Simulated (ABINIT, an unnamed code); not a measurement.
# Rhodium (Fm-3m): electron-phonon coupling, part 2 of 6

How strong is the electron-phonon coupling in Rhodium (Fm-3m)?

ABINIT 10.8.3; DFT PBE, scalar-relativistic, plane waves, PseudoDojo norm-conserving pseudopotentials.

So far. Step 3 (Relaxing the cell and atoms): The volume changes by +3.0 % in this run and stands +3.0 % from the first cell. Step 4 (Self-consistent run for the response): The cell stands at -1.2 GPa: the relaxation ran with a smoothed and higher cutoff, and the difference is a stress of the finite basis. The relaxed cell has a = 3.833 Å (conventional setting).

The database entry behind the starting cell differs from later determinations by our own check (an axis about 0.2 % short against later determinations), so it need not match the best structure at ambient conditions.

## Step 5: Zone-centre response

At q = 0 one unit cell holds all displacements. The response is solved for single atoms along the cell's directions, and symmetry skips those that follow from others. The crystal is treated as a metal, which screens a static field, so no field response is asked.

dfpt_gamma.abi reads:

```

# common to the responses
getwfk_filepath "gso_WFK"
kptopt 2
nqpt 1
qpt 0.0 0.0 0.0
asr 0
chneut 0

# displacements
rfphon 1
rfatpol 1 1
rfdir 1 1 1
tolvrs 1.0d-10
prtwf 0
prtpot 1

# basis, mesh and filling
ecut 40.0
ngkpt 12 12 12
nshiftk 1
shiftk 0.0 0.0 0.0
istwfk *1
occopt 7
tsmear 0.01
nband 15
nstep 100
diemac 1000000.0
prtebands 0
prtgsr 0

# cell and atoms
acell 3*1.0 Angstrom
rprim 
    0.0 1.916672051 1.916672051
    1.916672051 0.0 1.916672051
    1.916672051 1.916672051 0.0
ntypat 1
znucl 45
natom 1
typat 1
xred 
    0.0 0.0 0.0
pp_dirpath "./pseudo"
pseudos "Rh.upf"
```

Run with:

```console
OMP_NUM_THREADS=1 mpirun -n 16 abinit dfpt_gamma.abi > dfpt_gamma.log
```

Numbers of over 12 decimals in the logs are rounded to 6 here.

dfpt_gamma.abo, the main output file:

```text
[banners, grids, parts of the stress and lines that vanish by symmetry left out]
- input  file    -> dfpt_gamma.abi
- output file    -> dfpt_gamma.abo
- root for input  files -> dfpt_gammai
- root for output files -> dfpt_gammao

 Symmetries : space group Fm -3 m (#225); Bravais cF (face-center cubic)
================================================================================
 Values of the parameters that define the memory need of the present run (RF).
     intxc =       0      iscf =       7    lmnmax =       6     lnmax =       6
     mgfft =      30  mpssoang =       3    mqgrid =    3001     natom =       1
  nloc_mem =       1    nspden =       1   nspinor =       1    nsppol =       1
      nsym =      48    n1xccc =    2501    ntypat =       1    occopt =       7
   xclevel =       2
-    mband =          15        mffmem =           1         mkmem =          55
-   mkqmem =          55        mk1mem =          55           mpw =        1174
      nfft =       27000          nkpt =         868
- my_mband =          15
================================================================================
================================================================================

--------------------------------------------------------------------------------
------------- Echo of variables that govern the present computation ------------
--------------------------------------------------------------------------------
-
- outvars: echo of selected default values
-   iomode0 =  0 , fftalg0 =312 , wfoptalg0 =  0
-
- outvars: echo of global parameters not present in the input file
-  max_nthreads =    1
-
 -outvars: echo values of preprocessed input variables --------
            acell      1.8897261259E+00  1.8897261259E+00  1.8897261259E+00 Bohr
              amu      1.02905500E+02
              asr           0
           chneut           0
             ecut      4.00000000E+01 Hartree
-          fftalg         312
           istwfk        1    0    0    0    0    0    1    0    0    0
                         0    0    0    0    0    0    0    0    0    0
                         0    0    0    0    0    0    0    0    0    0
                         0    0    0    0    0    0    0    0    0    0
                         0    0    0    0    0    0    0    0    0    0
                       outvar_i_n : Printing only first  50 k-points.
              ixc     -101130
              kpt      0.00000000E+00  0.00000000E+00  0.00000000E+00
                       8.33333333E-02  0.00000000E+00  0.00000000E+00
                       1.66666667E-01  0.00000000E+00  0.00000000E+00
                       2.50000000E-01  0.00000000E+00  0.00000000E+00
                       [...]
                       outvar_i_n : Printing only first  50 k-points.
           kptopt           2
         kptrlatt       12    0    0      0   12    0      0    0   12
          kptrlen      6.14671280E+01
P           mkmem          55
P          mkqmem          55
P          mk1mem          55
            natom           1
            nband          15
           nbdbuf           2
            ngfft          30      30      30
             nkpt         868
             nqpt           1
            nstep         100
             nsym          48
           ntypat           1
              occ      2.000000  2.000000  2.000000  2.000000  2.000000  2.000000
                       2.000000  2.000000  1.000000  0.000000  0.000000  0.000000
                       0.000000  0.000000  0.000000
                       2.000000  2.000000  2.000000  2.000000  2.000000  2.000000
                       [...]
                       prtocc : prtvol=0, do not print more k-points.
           occopt           7
        optdriver           1
        prtebands           0
           prtgsr           0
           prtpot           1
            prtwf           0
           rfphon           1
            rprim      0.0000000000E+00  1.9166720510E+00  1.9166720510E+00
                       1.9166720510E+00  0.0000000000E+00  1.9166720510E+00
                       1.9166720510E+00  1.9166720510E+00  0.0000000000E+00
          spgroup         225
           symrel      1  0  0   0  1  0   0  0  1      -1  0  0   0 -1  0   0  0 -1
                       0 -1  1   0 -1  0   1 -1  0       0  1 -1   0  1  0  -1  1  0
                      -1  0  0  -1  0  1  -1  1  0       1  0  0   1  0 -1   1 -1  0
                       0  1 -1   1  0 -1   0  0 -1       0 -1  1  -1  0  1   0  0  1
                       [...]
           tolvrs      1.00000000E-10
            typat      1
              wtk        0.00058    0.00116    0.00116    0.00116    0.00116    0.00116
                         0.00058    0.00116    0.00116    0.00116    0.00116    0.00116
                         0.00116    0.00116    0.00116    0.00116    0.00116    0.00116
                         0.00116    0.00116    0.00116    0.00116    0.00116    0.00116
                       [...]
                       outvars : Printing only first  50 k-points.
            znucl       45.00000

================================================================================

 chkinp: Checking input parameters for consistency.

================================================================================
== DATASET  1 ==================================================================
-   mpi_nproc: 16, omp_nthreads: 1 (-1 if OMP is not activated)

--- !DatasetInfo
iteration_state: {dtset: 1, }
dimensions: {natom: 1, nkpt: 868, mband: 15, nsppol: 1, nspinor: 1, nspden: 1, mpw: 1174, }
cutoff_energies: {ecut:  40.0, pawecutdg:  -1.0, }
electrons: {nelect:   1.70000000E+01, charge:   0.00000000E+00, occopt:   7.00000000E+00, tsmear:   1.00000000E-02, }
meta: {optdriver: 1, rfphon: 1, }
...

 mkfilename: getwfk from: gso_WFK

 Real(R)+Recip(G) space primitive vectors, cartesian coordinates (Bohr,Bohr^-1):
 R(1)=  0.0000000  3.6219852  3.6219852  G(1)= -0.1380458  0.1380458  0.1380458
 R(2)=  3.6219852  0.0000000  3.6219852  G(2)=  0.1380458 -0.1380458  0.1380458
 R(3)=  3.6219852  3.6219852  0.0000000  G(3)=  0.1380458  0.1380458 -0.1380458
 Unit cell volume ucvol=  9.5032035E+01 bohr^3
 Angles (23,13,12)=  6.00000000E+01  6.00000000E+01  6.00000000E+01 degrees
 setup1 : take into account q-point for computing boxcut.

 getcut: wavevector=  0.0000  0.0000  0.0000  ngfft=  30  30  30
         ecut(hartree)=     40.000   => boxcut(ratio)=   2.05943

--- Pseudopotential description ------------------------------------------------
- pspini: atom type   1  psp file is ./pseudo/Rh.upf

   3.63592509E+02                                ecore*ucvol(ha*bohr**3)
--------------------------------------------------------------------------------

 ==>  initialize data related to q vector <==

 The list of irreducible perturbations for this q vector is:
    1)    idir= 1    ipert=   1

================================================================================

 The perturbation idir=   2  ipert=   1 is
 symmetric of a previously calculated perturbation.
 So, its SCF calculation is not needed.

 The perturbation idir=   3  ipert=   1 is
 symmetric of a previously calculated perturbation.
 So, its SCF calculation is not needed.

--------------------------------------------------------------------------------
 Perturbation wavevector (in red.coord.)   0.000000  0.000000  0.000000
 Perturbation : displacement of atom   1   along direction   1
 Found     4 symmetries that leave the perturbation invariant.
 symkpt : the number of k-points, thanks to the symmetries,
 is reduced to   280 .

--------------------------------------------------------------------------------

--------------------------------------------------------------------------------

 dfpt_looppert : total number of electrons, from k and k+q
  fully or partially occupied states are    1.700000E+01 and    1.700000E+01.
 Initialisation of the first-order wave-functions :
  ireadwf=   0

--- !BeginCycle
iteration_state: {dtset: 1, }
solver: {iscf: 7, nstep: 100, nline: 4, wfoptalg: 0, }
tolerances: {tolvrs: 1.00E-10, }
...

     iter   2DEtotal(Ha)        deltaE(Ha) residm    vres2
-ETOT  1  0.939973     -3.823E+03 1.572E+01 6.656E+02
 ETOT  2  1.70779460210042E-02 -9.229E-01 1.782E-01 2.785E+01
 ETOT  3  3.86128044885936E-03 -1.322E-02 1.609E-03 1.102E+00
 ETOT  4  3.35420172871181E-03 -5.071E-04 2.176E-04 6.653E-03
 ETOT  5  3.35017681902627E-03 -4.025E-06 7.901E-06 5.766E-05
 ETOT  6  3.35017722147768E-03  4.025E-10 9.780E-07 3.726E-05
 ETOT  7  3.35015834764363E-03 -1.887E-08 3.763E-08 5.882E-07
 ETOT  8  3.35015800794736E-03 -3.397E-10 4.604E-09 5.670E-10
 ETOT  9  3.35015804478189E-03  3.683E-11 1.688E-10 2.826E-11

 At SCF step    9       vres2   =  2.83E-11 < tolvrs=  1.00E-10 =>converged.
================================================================================

 ----iterations are completed or convergence reached----

 Mean square residual over all n,k,spin=   52.605E-15; max=  16.880E-11

 Thirteen components of 2nd-order total energy (hartree) are
 1,2,3: 0th-order hamiltonian combined with 1st-order wavefunctions
     kin0=   3.72907537E+03 eigvalue=   1.80105321E+01  local=  -2.36376398E+03
 4,5,6: 1st-order hamiltonian combined with 1st and 0th-order wfs
 loc psp =  -3.91463430E+03  Hartree=   1.00296427E+03     xc=  -2.03684596E+02
 note that "loc psp" includes a xc core correction that could be resolved
 7,8,9: eventually, occupation + non-local contributions
    edocc=   2.95387953E+02     enl0=   1.34559461E+03   enl1=  -3.73253402E+03
 1-9 gives the relaxation energy (to be shifted if some occ is /=2.0)
   erelax=  -3.82358416E+03
 10,11,12 Non-relaxation  contributions : frozen-wavefunctions and Ewald
 fr.local=   2.02094516E+03 fr.nonlo=   1.86627334E+03  Ewald=   0.00000000E+00
 13,14 Frozen wf xc core corrections (1) and (2)
 frxc 1  =  -4.07527649E+02  frxc 2 =   3.43896665E+02
 Resulting in :
 2DEtotal=    0.3350158044E-02 Ha. Also 2DEtotal=    0.911624445293E-01 eV
    (2DErelax=   -3.8235841608E+03 Ha. 2DEnonrelax=    3.8235875110E+03 Ha)
    (  non-var. 2DEtotal :    3.3500967262E-03 Ha)

================================================================================

 ---- first-order wavefunction calculations are completed ----

 ==> Compute Derivative Database <==

  2nd-order matrix (non-cartesian coordinates, masses not included,
   asr not included )
     j1       j2             matrix element
  dir pert dir pert     real part     imaginary part

   1    1   1    1         0.0033500832         0.0000000000
   1    1   2    1         0.0016750416         0.0000000000
   1    1   3    1         0.0016750416         0.0000000000
   1    1   2    3         0.0000000000         0.0000000000
   1    1   3    3         0.0000000000         0.0000000000

   2    1   1    1         0.0016750416         0.0000000000
   2    1   2    1         0.0033500832         0.0000000000
   2    1   3    1         0.0016750416         0.0000000000
   2    1   1    3         0.0000000000         0.0000000000
   2    1   3    3         0.0000000000         0.0000000000

   3    1   1    1         0.0016750416         0.0000000000
   3    1   2    1         0.0016750416         0.0000000000
   3    1   3    1         0.0033500832         0.0000000000
   3    1   1    3         0.0000000000         0.0000000000
   3    1   2    3         0.0000000000         0.0000000000

   1    3   2    1         0.0000000000         0.0000000000
   1    3   3    1         0.0000000000         0.0000000000

   2    3   1    1         0.0000000000         0.0000000000
   2    3   3    1         0.0000000000         0.0000000000

   3    3   1    1         0.0000000000         0.0000000000
   3    3   2    1         0.0000000000         0.0000000000

  Dynamical matrix, in cartesian coordinates,
   if specified in the inputs, asr has been imposed
     j1       j2             matrix element
  dir pert dir pert     real part    imaginary part

   1    1   1    1         0.0001276828         0.0000000000
   1    1   2    1        -0.0000000000         0.0000000000
   1    1   3    1         0.0000000000         0.0000000000

   2    1   1    1        -0.0000000000         0.0000000000
   2    1   2    1         0.0001276828         0.0000000000
   2    1   3    1        -0.0000000000         0.0000000000

   3    1   1    1         0.0000000000         0.0000000000
   3    1   2    1        -0.0000000000         0.0000000000
   3    1   3    1         0.0001276828         0.0000000000

  Phonon wavevector (reduced coordinates) :  0.00000  0.00000  0.00000
 Phonon energies in Hartree :
   2.608956E-05  2.608956E-05  2.608956E-05
 Phonon frequencies in cm-1    :
-  5.725997E+00  5.725997E+00  5.725997E+00

== END DATASET(S) ==============================================================
================================================================================

 -outvars: echo values of variables after computation
            acell      1.8897261259E+00  1.8897261259E+00  1.8897261259E+00 Bohr
           etotal      3.3501580448E-03
            fcart      0.0000000000E+00  0.0000000000E+00  0.0000000000E+00
           strten      0.0000000000E+00  0.0000000000E+00  0.0000000000E+00
================================================================================
```

With one atom there are acoustic modes alone, which should vanish; they come out at 5.73 cm⁻¹ in size, the error that the sum rule removes later.

## Step 6: Phonons on a q mesh

Linear response treats each wavevector of the 6×6×6 mesh in the unit cell; the first-order potentials are kept for the electron-phonon matrix elements.

dfpt_q.abi reads:

```
ndtset 15

# wavevectors
qpt1 0.1666666667 0.0 0.0
qpt2 0.3333333333 0.0 0.0
qpt3 0.5 0.0 0.0
qpt4 0.1666666667 0.1666666667 0.0
qpt5 0.3333333333 0.1666666667 0.0
qpt6 0.5 0.1666666667 0.0
qpt7 -0.3333333333 0.1666666667 0.0
qpt8 -0.1666666667 0.1666666667 0.0
qpt9 0.3333333333 0.3333333333 0.0
qpt10 0.5 0.3333333333 0.0
qpt11 -0.3333333333 0.3333333333 0.0
qpt12 0.5 0.5 0.0
qpt13 0.5 0.3333333333 0.1666666667
qpt14 -0.3333333333 0.3333333333 0.1666666667
qpt15 -0.3333333333 0.5 0.1666666667

# displacements
getwfk_filepath "gso_WFK"
getwfq_filepath "gso_WFK"
kptopt 3
nqpt 1
rfphon 1
rfatpol 1 1
rfdir 1 1 1
tolvrs 1.0d-10
prtwf 0
prtpot 1

# basis, mesh and filling
ecut 40.0
ngkpt 12 12 12
nshiftk 1
shiftk 0.0 0.0 0.0
istwfk *1
occopt 7
tsmear 0.01
nband 15
nstep 100
diemac 1000000.0
prtebands 0
prtgsr 0

# cell and atoms
acell 3*1.0 Angstrom
rprim 
    0.0 1.916672051 1.916672051
    1.916672051 0.0 1.916672051
    1.916672051 1.916672051 0.0
ntypat 1
znucl 45
natom 1
typat 1
xred 
    0.0 0.0 0.0
pp_dirpath "./pseudo"
pseudos "Rh.upf"
```

Run with:

```console
OMP_NUM_THREADS=1 mpirun -n 16 abinit dfpt_q.abi > dfpt_q.log
```

dfpt_q.abo, the main output file:

```text
[banners, grids, parts of the stress and lines that vanish by symmetry left out]
- input  file    -> dfpt_q.abi
- output file    -> dfpt_q.abo
- root for input  files -> dfpt_qi
[...]
DATASET    1 : space group Fm -3 m (#225); Bravais cF (face-center cubic)
[...]
nfft =       27000          nkpt =        1728
[...]
DATASET    2 : space group Fm -3 m (#225); Bravais cF (face-center cubic)
[...]
nfft =       27000          nkpt =        1728
[...]
DATASET    3 : space group Fm -3 m (#225); Bravais cF (face-center cubic)
[...]
nfft =       27000          nkpt =        1728
[...]
DATASET    4 : space group Fm -3 m (#225); Bravais cF (face-center cubic)
[...]
nfft =       27000          nkpt =        1728
[...]
DATASET   14 : space group Fm -3 m (#225); Bravais cF (face-center cubic)
[...]
nfft =       27000          nkpt =        1728
[...]
DATASET   15 : space group Fm -3 m (#225); Bravais cF (face-center cubic)
[...]
nfft =       27000          nkpt =        1728
[...]
== DATASET  1 ==================================================================
[...]
cutoff_energies: {ecut:  40.0, pawecutdg:  -1.0, }
[...]
Perturbation : displacement of atom   1   along direction   1
[...]
-ETOT  1   3.120079     -4.477E+03 1.658E+01 3.033E+04
 ETOT  2   56.250714445969      5.313E+01 5.501E-02 2.873E+06
 ETOT  3   2.657497     -5.359E+01 6.843E-03 5.501E+04
 ETOT  4   1.683061     -9.744E-01 3.055E-04 2.772E+03
 ETOT  5   1.629397     -5.366E-02 3.112E-05 6.136E+00
[...]
At SCF step   14       vres2   =  8.39E-11 < tolvrs=  1.00E-10 =>converged.
[...]
Perturbation : displacement of atom   1   along direction   2
[...]
-ETOT  1   1.511193     -3.834E+03 1.608E+01 7.034E+02
[...]
At SCF step   14       vres2   =  2.89E-12 < tolvrs=  1.00E-10 =>converged.
[...]
Phonon wavevector (reduced coordinates) :  0.16667  0.00000  0.00000
 Phonon energies in Hartree :
[...]
Phonon frequencies in cm-1    :
-  7.483086E+01  7.483086E+01  1.452940E+02
[...]
== DATASET  2 ==================================================================
[...]
cutoff_energies: {ecut:  40.0, pawecutdg:  -1.0, }
[...]
Perturbation : displacement of atom   1   along direction   1
[...]
-ETOT  1   4.631812     -4.453E+03 1.638E+01 9.134E+02
[...]
At SCF step   14       vres2   =  3.83E-12 < tolvrs=  1.00E-10 =>converged.
[...]
Perturbation : displacement of atom   1   along direction   2
[...]
-ETOT  1   2.251669     -3.856E+03 1.639E+01 6.837E+02
[...]
At SCF step   11       vres2   =  7.92E-11 < tolvrs=  1.00E-10 =>converged.
[...]
Phonon wavevector (reduced coordinates) :  0.33333  0.00000  0.00000
 Phonon energies in Hartree :
[...]
Phonon frequencies in cm-1    :
-  1.136642E+02  1.136642E+02  2.180650E+02
[...]
== DATASET  3 ==================================================================
[...]
cutoff_energies: {ecut:  40.0, pawecutdg:  -1.0, }
[...]
- 45.00000  17.00000  171031                  znucl, zion, pspdat
[...]
Perturbation : displacement of atom   1   along direction   1
[...]
-ETOT  1   4.806482     -4.183E+03 1.678E+01 1.578E+03
[...]
At SCF step   12       vres2   =  6.74E-11 < tolvrs=  1.00E-10 =>converged.
[...]
Perturbation : displacement of atom   1   along direction   2
[...]
-ETOT  1   4.719265     -4.222E+03 1.689E+01 2.382E+02
[...]
ETOT 11   3.942993     -1.137E-10 2.345E-14 1.441E-09
 ETOT 12   3.942993     -5.457E-11 5.712E-16 2.602E-12
 At SCF step   12       vres2   =  2.60E-12 < tolvrs=  1.00E-10 =>converged.
[...]
Phonon wavevector (reduced coordinates) : -0.33333  0.50000  0.16667
 Phonon energies in Hartree :
[...]
Phonon frequencies in cm-1    :
-  1.734389E+02  1.891722E+02  2.034582E+02
[...]
fcart2     0.0000000000E+00  0.0000000000E+00  0.0000000000E+00
            fcart3     0.0000000000E+00  0.0000000000E+00  0.000000
================================================================================
```

Numbers from this step:

* lowest mode on the q mesh (acoustic ones at the zone centre apart): 74.83 cm⁻¹

Frequencies (cm⁻¹) before the sum rule at the irreducible wavevectors but Γ, which is solved apart; negative means imaginary. Frequencies by wavevector:

| q (fractions) | star | mode 1 | mode 2 | mode 3 |
| --- | --- | --- | --- | --- |
| 0.1667 0 0 | 8 | 74.83 | 74.83 | 145.3 |
| 0.3333 0 0 | 8 | 113.7 | 113.7 | 218.1 |
| 0.5 0 0 | 4 | 133.7 | 133.7 | 233 |
| 0.1667 0.1667 0 | 6 | 98.91 | 98.91 | 153.5 |
| 0.3333 0.1667 0 | 24 | 131.9 | 148.7 | 204.1 |
| 0.5 0.1667 0 | 24 | 148.9 | 155.9 | 222.5 |
| -0.3333 0.1667 0 | 24 | 131.6 | 159.2 | 217.9 |
| -0.1667 0.1667 0 | 12 | 114 | 138.7 | 188.4 |
| 0.3333 0.3333 0 | 6 | 154.5 | 154.5 | 217.8 |
| 0.5 0.3333 0 | 24 | 162.5 | 180.4 | 215.2 |
| -0.3333 0.3333 0 | 12 | 143.4 | 183.9 | 186.8 |
| 0.5 0.5 0 | 3 | 178.2 | 178.2 | 224.1 |
| 0.5 0.3333 0.1667 | 24 | 165.7 | 169.9 | 211.6 |
| -0.3333 0.3333 0.1667 | 24 | 168.8 | 174.2 | 201.9 |
| -0.3333 0.5 0.1667 | 12 | 173.4 | 189.2 | 203.5 |

[end of part 2 of 6]

[Host names and launcher messages were left out of these logs when they were recorded.]

[Logs are printed without paths, hosts, clocks, repeated set-up lines and the standing remarks that a program may print on its own settings, such as how far it seeks lower states.]

[Hosts, paths, dates, database ids (printed as entryN), source tags and the programs' standing remarks are cut or masked in the printed files.]
